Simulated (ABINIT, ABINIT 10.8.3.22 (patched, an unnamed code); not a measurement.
# CsBH4 (F-43m): bands and cutoff in G0W0 with ABINIT

Aim: raise bands and screening cutoff together for CsBH4 (F-43m) and follow gap and time.

Calculated with ABINIT 10.8.3.22 (patched build); LDA and many-body steps on it, plane waves.

## Step 1: Starting point

It takes space group F-43m (No. 216, cubic). Conventional cell: a = 7.332 Å, b = 7.332 Å, c = 7.332 Å, α = 90.00°, β = 90.00°, γ = 90.00°. Nearest to Cs lie 12 H at 3.12 Å and 6 B at 3.67 Å. Nearest to B lie 4 H at 1.23 Å and 6 Cs at 3.67 Å. Nearest to H lie 1 B at 1.23 Å and 3 H at 2.00 Å and 3 Cs at 3.12 Å. Farther neighbours are not listed.

The cell and positions are those that the Materials Project relaxed with its own functionals (PBE, PBE+U or r2SCAN), kept fixed. Spin-orbit coupling is left out unless a step names it.

## Step 2: Empty states on the mesh, 2×2×2 mesh, 184 bands

This step: ABINIT 10.8.3.22 (patched build); DFT, LDA, plane waves, norm-conserving pseudopotentials.

The sums over transitions need many empty states on a uniform mesh; this step solves for them.

run.abi reads:

```
acell 3*1.0 Angstrom
rprim 
  0.000000000000 3.665985860000 3.665985860000
  3.665985860000 0.000000000000 3.665985860000
  3.665985860000 3.665985860000 0.000000000000
ntypat 3
znucl 55 5 1
natom 6
typat 1 2 3 3 3 3
xred 
  0.000000000000 0.000000000000 0.000000000000
  0.500000000000 0.500000000000 0.500000000000
  0.596621622500 0.596621622500 0.596621622500
  0.210135132500 0.596621622500 0.596621622500
  0.596621622500 0.596621622500 0.210135132500
  0.596621622500 0.210135132500 0.596621622500
pp_dirpath "pseudos"
pseudos "Cs.upf, B.upf, H.upf"
ecut 34
ngkpt 2 2 2
nshiftk 1
shiftk 0 0 0
kptopt 1
chksymbreak 0
iscf -2
irdden 1
istwfk *1
nband 184
nbdbuf 16
tolwfr 1e-09
nstep 60
prtvol 0
indata_prefix "in"
outdata_prefix "out"
tmpdata_prefix "tmp"
```

The run is started by

```sh
abinit run.abi > log
```

Numbers of over 12 decimals in the logs are rounded to 6 here.

Output:

```text
.Version 10.8.3.22 of ABINIT. v10.8.2 released Aug 2026.

 Symmetries : space group F-4 3 m (#216); Bravais cF (face-center cubic)
[... echo of the input left out ...]
== DATASET  1 ==================================================================
-   mpi_nproc: 1, omp_nthreads: -1 (-1 if OMP is not activated)

--- !DatasetInfo
iteration_state: {dtset: 1, }
dimensions: {natom: 6, nkpt: 3, mband: 184, nsppol: 1, nspinor: 1, nspden: 1, mpw: 6346, }
cutoff_energies: {ecut:  34.0, pawecutdg:  -1.0, }
[...]
2.60238    2.68598    2.70748    2.70748    2.70748    2.70832    2.70832    2.73209
   2.93248    2.93251    2.93261    2.93726    2.93730    3.00299    3.00311    3.00594
 prteigrs : prtvol=0 or 1, do not print more k-points.

== END DATASET(S) ==============================================================
================================================================================

 -outvars: echo values of variables after computation  --------
            nband         184
             nkpt           3
          spgroup         216
 [... the other variables as echoed above ...]

 Calculation completed.
```

Wall time 2 min (1 MPI rank of Arm Neoverse V2, shared host); peak memory 0.15 GiB.

This step gave:

| Property | Result |
| --- | --- |
| gap | 5.297 eV |
| k of the valence top | 0.5, 0.5, 0 |
| k of the conduction bottom | 0.5, 0.5, 0 |
| least direct gap | 5.297 eV |
| k points computed | 3 |
| lowest point of the top converged band, above the valence top | 72.7306 eV |

On this mesh the gap is 5.297 eV.

The density comes from a self-consistent run that is not shown.

## Step 3: Screening, 2×2×2 mesh, 28 bands, screening to 62.6 eV

The RPA dielectric matrix is built and inverted for each q.

This step: RPA screening on LDA, plane waves, norm-conserving pseudopotentials.

Edit run.abi of step 2 so:

```diff
@@ -24,10 +24,11 @@
 chksymbreak 0
-iscf -2
-irdden 1
 istwfk *1
-nband 184
-nbdbuf 16
-tolwfr 1e-09
-nstep 60
-prtvol 0
+occopt 1
+irdwfk 1
+optdriver 3
+nband 28
+ecuteps 2.3
+inclvkb 2
+awtr 1
+symchi 1
 indata_prefix "in"
```

The run is started by

```sh
abinit run.abi > log
```

Output:

```text
.Version 10.8.3.22 of ABINIT. v10.8.2 released Aug 2026.

 Symmetries : space group F-4 3 m (#216); Bravais cF (face-center cubic)
[... echo of the input left out ...]
== DATASET  1 ==================================================================
-   mpi_nproc: 1, omp_nthreads: -1 (-1 if OMP is not activated)

--- !DatasetInfo
iteration_state: {dtset: 1, }
dimensions: {natom: 6, nkpt: 3, mband: 28, nsppol: 1, nspinor: 1, nspden: 1, mpw: 6346, }
cutoff_energies: {ecut:  34.0, pawecutdg:  -1.0, }
electrons: {nelect:   1.60000000E+01, charge:   0.00000000E+00, occopt:   1.00000000E+00, tsmear:   1.00000000E-02, }

 SCREENING: Calculation of the susceptibility and dielectric matrices

 Based on a program developped by R.W. Godby, V. Olevano, G. Onida, and L. Reining.
 Incorporated in ABINIT by V. Olevano, G.-M. Rignanese, and M. Torrent.
.Using double precision arithmetic ; gwpc =  8

[... cell and pseudopotentials left out ...]
--------------------------------------------------------------------------------

 ==== K-mesh for the wavefunctions ====
 Number of points in the irreducible wedge :     3
[... list of points left out ...]
 Together with 24 symmetry operations and time-reversal symmetry
 yields     8 points in the full Brillouin Zone.

 ==== Q-mesh for the screening function ====
 Number of points in the irreducible wedge :     3
[... list of points left out ...]
 Together with 24 symmetry operations and time-reversal symmetry
 yields     8 points in the full Brillouin Zone.

 setmesh: FFT mesh size selected  =    32x   32x   32
          total number of points  =        32768

 vcoul_init : cutoff-mode = AUXILIARY_FUNCTION
 q-points for optical limit:   1
     1)      0.000010    0.000020    0.000030

- screening: taking advantage of time-reversal symmetry
- Maximum band index for partially occupied states nbvw = 8
- Remaining bands to be divided among processors   nbcw = 20
- Number of bands treated by each node ~20

 Number of electrons calculated from density =   16.0000; Expected =   16.0000
 average of density, n =  0.024061
 r_s =    2.1488
 omega_plasma =   14.9629 [eV]

 calculating chi0 at frequencies [eV] :
  1    0.000000E+00    0.000000E+00
  2    0.000000E+00    1.496291E+01

--------------------------------------------------------------------------------
  q-point number  1        q = ( 0.000000, 0.000000, 0.000000) [r.l.u.]
--------------------------------------------------------------------------------
[... chi0 elements left out ...]
 For q-point:  0.000010 0.000020 0.000030
  dielectric constant =   2.3486
  dielectric constant without local fields =   2.6893

  Average fulfillment of the sum rule on Im[epsilon] for q-point    1 :     37.24  [%]
[... wings left out ...]
  q-point number  2        q = ( 0.500000, 0.000000, 0.000000) [r.l.u.]
--------------------------------------------------------------------------------
[... chi0 elements left out ...]
  Average fulfillment of the sum rule on Im[epsilon] for q-point    2 :     55.05  [%]

 [... 1 further q-points ...]
```

Wall time 4.2 s (1 MPI rank); peak memory 0.2 GiB.

This step gave:

```yaml
eps_infinity_with_local_fields_on_this_mesh_along_the_program_s_q_direction: 2.349
the_same_without_local_fields: 2.689
plasma_frequency: 14.96 eV
plane_waves_in_the_screening_matrix: 113
```

Local fields lower ε∞ by 13 %. On a Γ-centred mesh this coarse the value itself is usually too large, while a short band sum pulls it down.

## Step 4: 28 bands, 62.6 eV

The self-energy is evaluated for the states that the input lists, and the levels follow from it, in one-shot runs by the linearised quasiparticle equation.

This step: G0W0 on LDA, plane waves, norm-conserving pseudopotentials.

Edit run.abi of step 3 so:

```diff
@@ -27,8 +27,17 @@
 irdwfk 1
-optdriver 3
+optdriver 4
 nband 28
+gwcalctyp 0
+ecutsigx 34
+symsigma 1
+nkptgw 2
+kptgw 
+  0.5000000000 0.5000000000 0.0000000000
+  0.0000000000 0.0000000000 0.0000000000
+bdgw 
+  7 10
+  6 12
 ecuteps 2.3
-inclvkb 2
-awtr 1
-symchi 1
+irdscr 1
+ppmodel 1
 indata_prefix "in"
```

The run is started by

```sh
abinit run.abi > log
```

Output:

```text
.Version 10.8.3.22 of ABINIT. v10.8.2 released Aug 2026.

 Symmetries : space group F-4 3 m (#216); Bravais cF (face-center cubic)
[... echo of the input left out ...]
== DATASET  1 ==================================================================
-   mpi_nproc: 1, omp_nthreads: -1 (-1 if OMP is not activated)

--- !DatasetInfo
iteration_state: {dtset: 1, }
dimensions: {natom: 6, nkpt: 3, mband: 28, nsppol: 1, nspinor: 1, nspden: 1, mpw: 6346, }
cutoff_energies: {ecut:  34.0, pawecutdg:  -1.0, }
electrons: {nelect:   1.60000000E+01, charge:   0.00000000E+00, occopt:   1.00000000E+00, tsmear:   1.00000000E-02, }

 SIGMA: Calculation of the GW corrections

 Based on a program developped by R.W. Godby, V. Olevano, G. Onida, and L. Reining.
 Incorporated in ABINIT by V. Olevano, G.-M. Rignanese, and M. Torrent.
.Using double precision arithmetic ; gwpc =  8

[... cell and pseudopotentials left out ...]
--------------------------------------------------------------------------------

 ==== K-mesh for the wavefunctions ====
 Number of points in the irreducible wedge :     3
[... list of points left out ...]
 Together with 24 symmetry operations and time-reversal symmetry
 yields     8 points in the full Brillouin Zone.

 ==== Q-mesh for screening function ====
 Number of points in the irreducible wedge :     3
[... list of points left out ...]
 Together with 24 symmetry operations and time-reversal symmetry
 yields     8 points in the full Brillouin Zone.

 vcoul_init : cutoff-mode = AUXILIARY_FUNCTION
 q-points for optical limit:   1
     1)      0.000010    0.000020    0.000030
 setmesh: FFT mesh size selected  =    54x   54x   54
          total number of points  =       157464

 Number of electrons calculated from density =   16.0000; Expected =   16.0000
 average of density, n =  0.024061
 r_s =    2.1488
 omega_plasma =   14.9629 [eV]

 === KS Band Gaps ===
  >>>> For spin  1
   Minimum direct gap =   5.2971 [eV], located at k-point      :   0.5000  0.5000  0.0000
   Fundamental gap    =   5.2971 [eV], Top of valence bands at :   0.5000  0.5000  0.0000
                                       Bottom of conduction at :   0.5000  0.5000  0.0000
 SIGMA fundamental parameters:
 PLASMON POLE MODEL  1
 number of plane-waves for SigmaX                 6231
 number of plane-waves for SigmaC and W            113
 number of plane-waves for wavefunctions          6231
 number of bands                                    28
 number of independent spin polarizations            1
 number of spinorial components                      1
 number of k-points in IBZ                           3
 number of q-points in IBZ                           3
 number of symmetry operations                      24
 number of k-points in BZ                            8
 number of q-points in BZ                            8
 number of frequencies for dSigma/dE                 9
 frequency step for dSigma/dE [eV]                0.25
 number of omega for Sigma on real axis              0
 max omega for Sigma on real axis  [eV]           0.00
 zcut for avoiding poles [eV]                     0.10

 EPSILON^-1 parameters (SCR file):
 dimension of the eps^-1 matrix on file            113
 dimension of the eps^-1 matrix used               113
 number of plane-waves for wavefunctions          6231
 number of bands                                    28
 number of q-points in IBZ                           3
 number of frequencies                               2
 number of real frequencies                          1
 number of imag frequencies                          1

 matrix elements of self-energy operator (all in [eV])

 Perturbative Calculation

--- !SelfEnergy_ee
iteration_state: {dtset: 1, }
kpoint     : [   0.500,    0.500,    0.000, ]
spin       : 1
KS_gap     :    5.297
QP_gap     :    7.991
Delta_QP_KS:    2.694
data: !SigmaeeData |
     Band     E0 <VxcDFT>   SigX SigC(E0)      Z dSigC/dE  Sig(E)    E-E0       E
        7  -1.916 -12.132 -15.856   2.649   0.823  -0.215 -13.016  -0.884  -2.800
        8  -1.916 -12.132 -15.856   2.649   0.823  -0.215 -13.016  -0.884  -2.800
        9   3.381  -6.841  -2.774  -2.003   0.877  -0.140  -5.031   1.810   5.191
       10   5.981  -7.806  -3.071  -2.181   0.871  -0.148  -5.581   2.225   8.205

--- !SelfEnergy_ee
iteration_state: {dtset: 1, }
kpoint     : [   0.000,    0.000,    0.000, ]
spin       : 1
KS_gap     :    5.702
QP_gap     :    8.488
Delta_QP_KS:    2.786
data: !SigmaeeData |
     Band     E0 <VxcDFT>   SigX SigC(E0)      Z dSigC/dE  Sig(E)    E-E0       E
        6  -1.942 -12.060 -15.855   2.687   0.821  -0.219 -12.969  -0.909  -2.852
        7  -1.942 -12.060 -15.855   2.687   0.821  -0.219 -12.969  -0.909  -2.852
        8  -1.942 -12.060 -15.855   2.687   0.821  -0.219 -12.969  -0.909  -2.852
        9   3.759  -7.386  -3.113  -2.117   0.870  -0.149  -5.509   1.877   5.636
       10   4.778  -7.622  -3.174  -2.048   0.873  -0.145  -5.525   2.097   6.875
       11   4.778  -7.622  -3.174  -2.048   0.873  -0.145  -5.525   2.097   6.875
       12   4.778  -7.622  -3.174  -2.048   0.873  -0.145  -5.525   2.097   6.875

== END DATASET(S) ==============================================================
================================================================================

 -outvars: echo values of variables after computation  --------
           etotal      0.0000000000E+00
            nband          28
             nkpt           3
          spgroup         216
 [... the other variables as echoed above ...]

 Calculation completed.
```

Run time: 3.7 s. Hardware: 1 MPI rank; peak memory 0.21 GiB.

This step gave:

| Property | Result |
| --- | --- |
| G0W0 gap on the points computed | 7.991 eV |
| starting gap on the mesh | 5.297 eV |
| k of the valence top | 0.5, 0.5, 0 |
| k of the conduction bottom | 0.5, 0.5, 0 |
| Z at the valence top | 0.823 |
| Z at the conduction bottom | 0.877 |
| least direct G0W0 gap on the computed points | 7.991 eV |

The gap on the mesh goes from 5.30 eV to 7.99 eV, a correction of +2.69 eV.

## Step 5: Screening, 2×2×2 mesh, 73 bands, screening to 114.3 eV

This step: RPA screening on LDA, plane waves, norm-conserving pseudopotentials.

Edit run.abi of step 4 so:

```diff
@@ -27,17 +27,8 @@
 irdwfk 1
-optdriver 4
-nband 28
-gwcalctyp 0
-ecutsigx 34
-symsigma 1
-nkptgw 2
-kptgw 
-  0.5000000000 0.5000000000 0.0000000000
-  0.0000000000 0.0000000000 0.0000000000
-bdgw 
-  7 10
-  6 12
-ecuteps 2.3
-irdscr 1
-ppmodel 1
+optdriver 3
+nband 73
+ecuteps 4.2
+inclvkb 2
+awtr 1
+symchi 1
 indata_prefix "in"
```

The run is started by

```sh
abinit run.abi > log
```

Output:

```text
.Version 10.8.3.22 of ABINIT. v10.8.2 released Aug 2026.

 Symmetries : space group F-4 3 m (#216); Bravais cF (face-center cubic)
[... echo of the input left out ...]
== DATASET  1 ==================================================================
-   mpi_nproc: 1, omp_nthreads: -1 (-1 if OMP is not activated)

--- !DatasetInfo
iteration_state: {dtset: 1, }
dimensions: {natom: 6, nkpt: 3, mband: 73, nsppol: 1, nspinor: 1, nspden: 1, mpw: 6346, }
cutoff_energies: {ecut:  34.0, pawecutdg:  -1.0, }
electrons: {nelect:   1.60000000E+01, charge:   0.00000000E+00, occopt:   1.00000000E+00, tsmear:   1.00000000E-02, }

 SCREENING: Calculation of the susceptibility and dielectric matrices

 Based on a program developped by R.W. Godby, V. Olevano, G. Onida, and L. Reining.
 Incorporated in ABINIT by V. Olevano, G.-M. Rignanese, and M. Torrent.
.Using double precision arithmetic ; gwpc =  8

[... cell and pseudopotentials left out ...]
--------------------------------------------------------------------------------

 ==== K-mesh for the wavefunctions ====
 Number of points in the irreducible wedge :     3
[... list of points left out ...]
 Together with 24 symmetry operations and time-reversal symmetry
 yields     8 points in the full Brillouin Zone.

 ==== Q-mesh for the screening function ====
 Number of points in the irreducible wedge :     3
[... list of points left out ...]
 Together with 24 symmetry operations and time-reversal symmetry
 yields     8 points in the full Brillouin Zone.

 setmesh: FFT mesh size selected  =    36x   36x   36
          total number of points  =        46656

 vcoul_init : cutoff-mode = AUXILIARY_FUNCTION
 q-points for optical limit:   1
     1)      0.000010    0.000020    0.000030

- screening: taking advantage of time-reversal symmetry
- Maximum band index for partially occupied states nbvw = 8
- Remaining bands to be divided among processors   nbcw = 65
- Number of bands treated by each node ~65

 Number of electrons calculated from density =   16.0000; Expected =   16.0000
 average of density, n =  0.024061
 r_s =    2.1488
 omega_plasma =   14.9629 [eV]

 calculating chi0 at frequencies [eV] :
  1    0.000000E+00    0.000000E+00
  2    0.000000E+00    1.496291E+01

--------------------------------------------------------------------------------
  q-point number  1        q = ( 0.000000, 0.000000, 0.000000) [r.l.u.]
--------------------------------------------------------------------------------
[... chi0 elements left out ...]
 For q-point:  0.000010 0.000020 0.000030
  dielectric constant =   2.3483
  dielectric constant without local fields =   2.7419

  Average fulfillment of the sum rule on Im[epsilon] for q-point    1 :     71.58  [%]
[... wings left out ...]
  q-point number  2        q = ( 0.500000, 0.000000, 0.000000) [r.l.u.]
--------------------------------------------------------------------------------
[... chi0 elements left out ...]
  Average fulfillment of the sum rule on Im[epsilon] for q-point    2 :     81.67  [%]

 [... 1 further q-points ...]
```

It took 9.8 s on 1 MPI rank; peak memory 0.32 GiB.

Numbers from this step:

```yaml
eps_infinity_with_local_fields_on_this_mesh_along_the_program_s_q_direction: 2.348
the_same_without_local_fields: 2.742
plasma_frequency: 14.96 eV
plane_waves_in_the_screening_matrix: 283
```

(Part 1 of 2 ends here.)

[Paths, hosts, dates, memory and timing lines, banners, echoed tables and standing remarks are left out of the program output.]

[Logs are printed without paths, hosts, clocks, repeated set-up lines and the standing remarks that a program may print on its own settings, such as how far it seeks lower states.]

[Runs of the session that timed out or met a known fault of the program may be left out.]

[Hosts, paths, dates, database ids (printed as entryN), source tags and the programs' standing remarks are cut or masked in the printed files.]

[G0W0 gaps are taken among the corrected bands and points alone; a level outside them can change the order at an edge.]

[Where the unnamed code stands beside ABINIT at settings called matched, ABINIT's density can come from a denser mesh and the files from another edition; pairs whose starting gaps differed by over 0.03 eV were left out, so agreement reads better than it is.]
